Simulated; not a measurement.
### The energy per atom of Fe8N (I4/mmm)

Symmetry: I4/mmm, No. 139, tetragonal system. The conventional cell has a = 5.716 Å, b = 5.716 Å, c = 6.180 Å, α = 90.00°, β = 90.00°, γ = 90.00°. Nearest to Fe lie 8 Fe at 2.54 Å. Nearest to Fe lie 1 N at 1.84 Å. Fe has 1 N at 1.95 Å nearest. Nearest to N lie 6 Fe at 1.84 to 1.95 Å. Farther neighbours and most contacts between anions are not listed.

```
method                                             : plane-wave PAW DFT, r2SCAN; relaxation of a reference phase for chemical potentials; PAW set soft_1
program                                            : unnamed code
settings                                           : cutoff 500 eV, 10×10×10 k-mesh, smearing width 0.05 eV, PAW set soft 1, starting moments 4 4 4 4 4 4 4 4 0 μB
cost                                               : 1 run, 5.2 min in all on 4 threads of Arm Neoverse V2, shared host (the runs of this entry)
notes                                              : The run is spin-polarised, with a total moment of 21.01 μB a cell (absolute 23.15).
formation energy from Fe (bcc) and N (N2 molecule) : -0.062 eV/atom
volume per atom, start and end                     : 11.20 and 11.22 Å³
cell vectors at the end, lengths                   : 5.088, 5.088, 5.088 Å
total moment per atom                              : 2.33 μB
```

The cell grew by 0.2 % in volume. The energy per atom is on the program's own zero and has a meaning only in differences between runs alike.

[Logs are printed without paths, hosts, clocks, repeated set-up lines and the standing remarks that a program may print on its own settings, such as how far it seeks lower states.]

[Hosts, paths, dates, database ids (printed as entryN), source tags and the programs' standing remarks are cut or masked in the printed files.]
